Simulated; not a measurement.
# The vacancy V_Cd in CdS (F-43m) at charge +1, part 2 of 2

How does the lattice of CdS (F-43m) respond to V_Cd at charge +1, and which states lie at the filling edge? The model is a cell of 24 host atoms with 1 Cd taken out.

Plane-wave PAW DFT, r2SCAN; relaxation and single points of a defect supercell at fixed charge in a uniform background.

So far: The structure; Geometry, r2SCAN.

## (3) Levels and charges at this geometry

Level of this step: plane-wave PAW DFT, r2SCAN; single point of a charged defect supercell on the structure relaxed with r2SCAN; PAW set soft_1.

This run also reports how far each state near the gap is spread, and the spin density at the nuclei.

qp1_M1.point/input.yaml reads:

```yaml
crystal:
  checkpoint: "../qp1_M1.relax.run"
  host: checkpoint
total_charge: 1
basis:
  ecutwfc: 500
  xc_grid: 2
hamiltonian:
  xc: r2scan
  pseudopotentials: { kind: paw, paw: { folder: soft_1 } }
kpoints:
  mp_grid: { grid: [2, 2, 2], shift: [0.5, 0.5, 0.5] }
magnetization:
  spin_polarized: true
  initial_magnetization: 1
  spin_locking: { lock_magnetization: hard }
scf:
  occupations: { method: fixed }
  max_iter: 100
output:
  forces: true
  eigenvalues: true
  charged_corrections:
    epsilon: 6.49
    static_epsilon: 10.34
    defect_position: [0.5, 0.5, 0.666667]
  eigenstates: { localisation: true }
  populations: true
  efg: {}
  band_densities: [{ bands: [v1, v1] }, { bands: [c1, c1] }]
  write_density: true
  write_potential: true
  volumetric_format: npy
checkpoint:
  read: "../qp1_M1.relax.run"
  write: "../qp1_M1.point.run"
  compress: false
  write_wavefunctions: false
  write_every: 100000
```

Started as:

```
$ dft run input.yaml --threads 4 --pin off --max-ram 7536MiB --backend cpu --events-out ev --progress --plain --runs-dir out
```

Numbers of over 12 decimals in the logs are rounded to 6 here.

The program printed:

```text
[...]
crystal.checkpoint: the structure is that of <dir>, a `relax` run, at its step 5: its result, under r2scan at a charge of 1 e; 23 atoms read, 0 with a starting moment; crystal.structure_sha256 for this input is
Cd: output.efg is read without spin–orbit coupling, which moves field gradients at and beside such atoms by some per cent and up to a factor of two; PAW files take it under magnetization.noncollinear and magnetization.spin_orbit
[...]
Crystal: 23 atoms, lattice volume = 609.484 Å³
Basis set: ecut = 500 eV, 15465 PW (Γ), exchange–correlation on 128×128×192 points (8 copies of the dense FFT grid, shifted against one another)
Bands: 176, of which v1, the nominal top of the filled ones, is band 146 counted from 1 (145 counted from 0)
Symmetry: 1 space group operations
[...]
k-points: 4 of 8 (time reversal used)
[...]
Stability of the state it starts from, as read at its close in the collinear treatment: not read, because the mixer in use, unlike msr1, does not test its closes by its own steps (another_mixer); its run was given moments
Starting moments: Σ|m| = 1 μB on 23 of 23 sites; this step starts from the density that it was given
[...]
SCF iter   1: F=—  HF=-101840.672314 eV  |F-HF|=—  |Δ(HF+E_count)|=         —  Δρ=1.05e-6 (↑1.05e-6 ↓1.02e-6)  dr2=2.07e-8  dr2_τ=1.99e-10  dr2_m=1.33e-10  M=1.000 μB ∫|m|=3.105 μB  β_m=1.20  ethr=2.25e-11  ⟨swp⟩=3.2  Hψ=3526  notcnv=0
[...]
SCF iter   2: F=-101840.672314 eV  HF=-101840.672314 eV  |F-HF|=8.93e-9  |Δ(HF+E_count)|=   6.16e-9  Δρ=7.66e-7 (↑7.63e-7 ↓7.66e-7)  dr2=1.14e-8  dr2_τ=1.05e-10  dr2_m=5.65e-11  M=1.000 μB ∫|m|=3.105 μB  ethr=7.12e-12  ⟨swp⟩=7.0  Hψ=7225  notcnv=0
SCF 1 converged in 2 iterations: F = -101840.672314 eV  dr2 = 1.14e-8
[...]
this state was not tested for a lower state beside it, because the mixer in use, unlike msr1, does not test its closes by its own steps (another_mixer; see scf.mixing.algorithm and scf.lower_state_search)
SCF converged after 2 iterations
Magnetization: 1.0000 μB (146.0000 up, 145.0000 down)
Absolute magnetization: 3.1088 μB (∫|ρ↑−ρ↓|, with the PAW one-centre terms)
[...]
Per-site moments (μB) at R_I (Å): [(-0.000783008, 1.045924), (-0.034090, 1.044344), (-0.000517833, 1.043751), [... 20 left out ...]
Free energy (F): -101840.672314 eV
[...]
Internal energy: -101840.672314 eV  (E = F + TS)
E sigma→0 (E₀):  -101840.672314 eV
Fermi energy:    5.450294 (↑ 5.398824, ↓ 5.450294) eV
[...]
--- Forces (eV/Å), atoms counted from 1 ---
  atom   1  Cd    -0.00181678    -0.00091055    -0.00044440
  atom   2  S     -0.00033189     0.00206545    -0.00754893
  [... 1 atom left out ...]
  atom   4  S     -0.00281305    -0.00121387    -0.00344832
  atom   5  Cd     0.00615739     0.00304618    -0.00164807
  atom   6  S     -0.00353823    -0.00605556    -0.00405886
  [... 2 atoms left out ...]
  atom   9  Cd     0.00459289     0.00665132    -0.00244242
  atom  10  S     -0.00699683    -0.00209696     0.00171866
  atom  11  Cd    -0.00037570     0.00344246     0.00822996
  [... 3 atoms left out ...]
  atom  15  Cd     0.00550380     0.00248677    -0.00058523
  atom  16  S     -0.00722795    -0.01013968     0.00198114
  atom  17  Cd     0.00675890     0.00056562     0.00519996
  [... 1 atom left out ...]
  atom  19  Cd     0.00012320    -0.00099494     0.00669436
  [... 4 atoms left out ...]
  max |Σ_I F_I| component: 8.11e-4 eV/Å
--- PAW observables at the nuclei: V_zz in 10²¹ V/m², potentials from the cell's mean, atoms counted from 1 ---
  [... 6 lines on atoms farther from the defect left out ...]
  atom   4  S  V_zz =   +11.359184   η = 0.1299   by run symmetry: allowed
            electrostatic potential = -1631.512210 V   contact ρ = 19871.361035 e/Å³   contact ρ_s (e/Å³): all electrons +0.779744, valence +0.660773
  atom   5  Cd V_zz =    +5.577983   η = 0.2654   by run symmetry: allowed
[...]
atom   6  S  V_zz =   +14.865640   η = 0.0421   by run symmetry: allowed
[...]
atom   9  Cd V_zz =    +1.937072   η = 0.5022   by run symmetry: allowed
[...]
atom  10  S  V_zz =   +11.096182   η = 0.1924   by run symmetry: allowed
[...]
atom  11  Cd V_zz =    +5.530867   η = 0.1503   by run symmetry: allowed
[...]
atom  15  Cd V_zz =    +1.934219   η = 0.5110   by run symmetry: allowed
[...]
atom  16  S  V_zz =   +11.112467   η = 0.1916   by run symmetry: allowed
[...]
atom  17  Cd V_zz =    +5.530840   η = 0.1363   by run symmetry: allowed
[...]
atom  19  Cd V_zz =    +3.845263   η = 0.5619   by run symmetry: allowed
[...]
--- Charged-cell corrections in eV (Makov–Payne, q = +1.000 e, ε = 6.490 of the electrons, 10.340 with the ions) ---
[...]
E_corr1          = +0.364690  (monopole, q²α_M/2εL)
  F Makov-Payne    = n/a  (the rows are of the electrons' constant alone; dft place-levels tells what screens the charge)
[...]
--- Band table (eV; the first three rows and the last of 8) ---
[...]
[... further k-points left out ...]
--- Löwdin populations: 23 sites ---
  site symbol       q [e]    m [muB]
     0     Cd     18.6896    -0.0004
     1      S      7.0264    -0.0446
  [... 1 atom left out ...]
     3      S      6.7643     0.6110
     4     Cd     18.6753    -0.0020
     5      S      6.7374    -0.6608
  [... 2 atoms left out ...]
     8     Cd     18.6830    -0.0014
     9      S      6.7635     0.6309
    10     Cd     18.6749    -0.0022
  [... 3 atoms left out ...]
    14     Cd     18.6830    -0.0014
    15      S      6.7632     0.6314
    16     Cd     18.6750    -0.0022
  [... 1 atom left out ...]
    18     Cd     18.6828    -0.0009
  [... 4 atoms left out ...]
  spilling = 0.006778 (of n_electrons = 291.000000)
--- Band densities, each state counted as filled ---
  window                                       electrons  max residual (eV)  cut levels
  bands: [v1, v1]                    1.000000 + 1.000000             2.0e-5           0
  bands: [c1, c1]                    1.000000 + 1.000000             3.6e-5           0
```

Elapsed: 29 s, on 4 threads of AMD EPYC 9B14 (Zen 4), shared host; peak memory 3 GiB.

States next to the filling edge at the first k-point, on the run's own zero (eigenstates.tsv). The participation number counts the atoms that a state is spread over, of 23; bands count from 0.

```
spin  band  energy (eV)  occupation  participation  largest share on  share
down   139        4.752        1.00           14.1               S20   0.13
down   140        4.771        1.00           13.9               S12   0.11
down   141        4.874        1.00           12.1                S2   0.15
down   142        4.966        1.00           14.1               S22   0.11
down   143        5.318        1.00           14.0               S12   0.12
down   144        5.450        1.00           16.0                S4   0.09
down   145        5.770        0.00            2.9                S4   0.54
down   146        6.000        0.00            3.1               S16   0.40
down   147        8.125        0.00           22.2               Cd1   0.06
down   148        9.569        0.00           17.0              Cd19   0.09
down   149        9.676        0.00           17.2               Cd5   0.10
  up   140        4.746        1.00           15.6                S2   0.12
  up   141        4.767        1.00           14.8                S2   0.14
  up   142        4.814        1.00           15.3               S23   0.14
  up   143        4.985        1.00           16.1               S12   0.09
  up   144        5.227        1.00            9.4                S6   0.25
  up   145        5.399        1.00           14.5               S12   0.10
  up   146        5.697        0.00            4.7                S6   0.43
  up   147        8.091        0.00           22.2               Cd1   0.06
  up   148        9.614        0.00           17.3              Cd21   0.08
  up   149        9.643        0.00           18.6              Cd15   0.08
  up   150        9.650        0.00           21.0              Cd11   0.07
```

Under r2SCAN at the first k-point of a 2×2×2 shifted mesh, the highest filled state is spin down, spread over 16 of 23 atoms, and the lowest empty one, 0.25 eV above it, is spin up, spread over 5 of 23 atoms.

Löwdin populations of the atoms near the centre, and their excess over far atoms of the same element, which can also hold differences between inequivalent host sites (the log counts sites from 0):

```
atom  distance from the centre (Å)  electrons  excess
  S6                          2.70      6.737  -0.324
  S4                          2.77      6.764  -0.297
 S16                          2.77      6.763  -0.298
 S10                          2.77      6.764  -0.298
Cd19                          4.13     18.683  -0.005
Cd17                          4.14     18.675  -0.013
Cd11                          4.14     18.675  -0.013
 Cd5                          4.16     18.675  -0.013
```

The largest moments in the atoms' spheres: S6 -0.44, S16 0.43, S10 0.43, S4 0.42, S8 -0.04, S14 -0.04 μB.

Spin density in the ac plane at fractional y = 0.500, through the centre, with atoms of Cd within 0.45 Å of it.

Ten even steps from '0' (-0.073 e/Å³) to '9' (0.081 e/Å³), each cell a mean:
```
44444444444434444444444
44445544555444444444444
44444432234444444444444
44444431002444444444444
44444443222344444444444
44444444433444444444444
54444444444444444444455
55444455444444455444455
55444556554444555654445
44444568865544556886544
44444557997554456898654
54444545677554445577545
44444444445554444455444
44444444444444444444444
44444444444444444444444
54444444444444444444445
55444444444544444444444
44444455444444444444444
44444455554444444444444
44444444444444444444444
44444444444444444444444
44444444444444444444444
44444444444444444444444
34444444444334444444443
```
Columns run along a (8.3 Å), rows up along c (12.5 Å). Atoms in or near the plane, at fractional coordinates: Cd at (0.00, 0.00), Cd at (0.00, 0.33), Cd at (0.99, 0.67), Cd at (0.51, 0.99), Cd at (0.50, 0.33).

Valence density in the ac plane at fractional y = 0.500, through the centre, with atoms of Cd within 0.45 Å of it. It is the smooth field of the valence electrons, not physical close to the nuclei.

Ten steps, logarithmic in the rise over the least value, from '0' (0 e/Å³) to '9' (21 e/Å³), each cell a mean:
```
98621111126898521111247
55421222222466422222223
11111122221111111223221
00000011211000000122221
00000000000000000011221
21000000000000000001233
74100000000000000001478
98410000000000000001379
98621110000000000011147
45421222100000000122222
11111222210000000122221
10000122221000000012221
10000011111000000001111
10000001122100000001222
63100001256642000001367
98410001258985210001379
98631111137997411111247
56521222222566421222223
11111123321112111223221
00000112222100000122221
00000001221100000011211
10000000122210000001232
63100000246652000001467
97410001158996310001479
```
Columns run along a (8.3 Å), rows up along c (12.5 Å). Atoms in or near the plane, at fractional coordinates: Cd at (0.00, 0.00), Cd at (0.00, 0.33), Cd at (0.99, 0.67), Cd at (0.51, 0.99), Cd at (0.50, 0.33).

Electrostatic potential energy in the ac plane at fractional y = 0.500, through the centre, with atoms of Cd within 0.45 Å of it. With pseudopotentials it is smooth inside the atoms' cores, unlike the true potential.

Values in eV, 13 rows by 16 columns, each cell a mean:
```
-19 -16  -1   7   5   5   3 -10 -20 -19  -5   7   6   5   2 -11
  7   5   7   9   6   1   4   8   6   3   6   8   5  -1   2   7
  9  10  11  11  11  10  10  10  11  11  11  10   9   7   4   5
-13  -1   9  11  11  12  12  12  12  12  11  11   9   3 -13 -19
-23 -18   0   8  10  11  11  12  12  12  12  11  10   7  -3 -18
  1   0   5   7   3   3   8  11  12  12  12  10   7   3   4   5
 10  10  10  10   8   5   6   9  11  11  11  11  10   7   5   7
 -1   7  10  11   9   6  -4  -6   0   8  10  11  10   6  -4  -8
-23 -15   3   9   9   6 -11 -23 -23 -13   4   9   9   6  -9 -22
-11 -12  -1   6   4   2   4  -4 -13 -13  -1   7   3   1   4  -2
  9   8   9   9   6  -1   1   7   9   8   8   9   7   2   3   8
  6   9  10  11  10   7   3   2   6   9  10  10   9   6   0   0
-20  -7   7  10  10   6 -10 -21 -20  -8   6  10   9   4 -14 -22
```
Columns run along a (8.3 Å; values clipped at the 3rd and 97th percentile), rows up along c (12.5 Å). Atoms in or near the plane, at fractional coordinates: Cd at (0.00, 0.00), Cd at (0.00, 0.33), Cd at (0.99, 0.67), Cd at (0.51, 0.99), Cd at (0.50, 0.33).

From the caveats of place-levels on the r2SCAN run of this state at a 2×2×2 shifted mesh, each cut to its opening words:

- charge +1 (1 μB): how wide its charge is, is not read beside other atoms or cores, and a band state would take no correction
- charge +1 (1 μB): a band-filling correction moves a carrier to the host's band edge, which changes its energy by -0.135 eV
- charge +1 (1 μB): its alignment with the host at atomic sites is doubtful: the mean over the far sites moves by -0.0605 eV from their farther parts to their nearer, more than [...]
- charge +1 (1 μB): 4 of its atoms bear a moment where their sites in the host bear none, a quarter or more of an element's: the host was run without spin, so run it with spin
- charge +1 (1 μB): flagged: stability check not made

## (4) Outcome

```yaml
charge: +1
total_moment: 1.00 μB, locked in the input
energy_gained_in_the_first_finished_relaxation_of_this_state_as_set_up: 0.29 eV, from the randomly displaced start
largest_displacement_from_the_ideal_sites: 0.23 Å
atoms_nearest_to_the_centre: S 2.70, S 2.77, S 2.77, S 2.77, Cd 4.13, Cd 4.14, Cd 4.14, Cd 4.16, Cd 4.19, Cd 4.19, Cd 4.19, Cd 4.19 Å
highest_filled_state_at_the_first_k_point: spin down, spread over 16 of 23 atoms
lowest_empty_state_at_the_first_k_point: 0.25 eV above it, spin up, spread over 5 of 23 atoms
largest_moment_in_an_atom_s_sphere: -0.44 μB on S6; 3 others come within a tenth of that
```

In words: At charge +1 the cell relaxes by 0.29 eV from its start (a figure that depends in part on that start) in its first finished relaxation; after the last one (r2SCAN) atoms stand up to 0.23 Å from the ideal sites; at the first k-point the highest filled state is spread over 16 of 23 atoms and the lowest empty one lies 0.25 eV above it. place-levels (r2SCAN) holds charge +1 at 1 μB, and puts (+1/0) at -0.22 eV (with band filling) above the valence top, with a gap of 1.54 eV. The energy fell by 0.291 eV from the randomly displaced start; against the sites as typed, S4 ends farthest off, by 0.23 Å, once the mean shift is taken out. Under r2SCAN at a 2×2×2 shifted mesh, the place-levels run that reads this state adds a band-filling term of -0.13 eV, which it does where it finds carriers beyond a band edge of the host. Limits: the images are only 8.3 Å apart; r2SCAN makes the gap too small and tends to spread out bound carriers; spin–orbit coupling, which can matter with heavy atoms, is left out.

[Logs are printed without paths, hosts, clocks, repeated set-up lines and the standing remarks that a program may print on its own settings, such as how far it seeks lower states.]

[Hosts, paths, dates, database ids (printed as entryN), source tags and the programs' standing remarks are cut or masked in the printed files.]

[A defect's name tells the site on which it was built; relaxed atoms can leave that site.]

[For some hosts the program warned that the k-mesh of the response run may be too coarse for force constants and the static dielectric constant; such warnings are not shown here.]
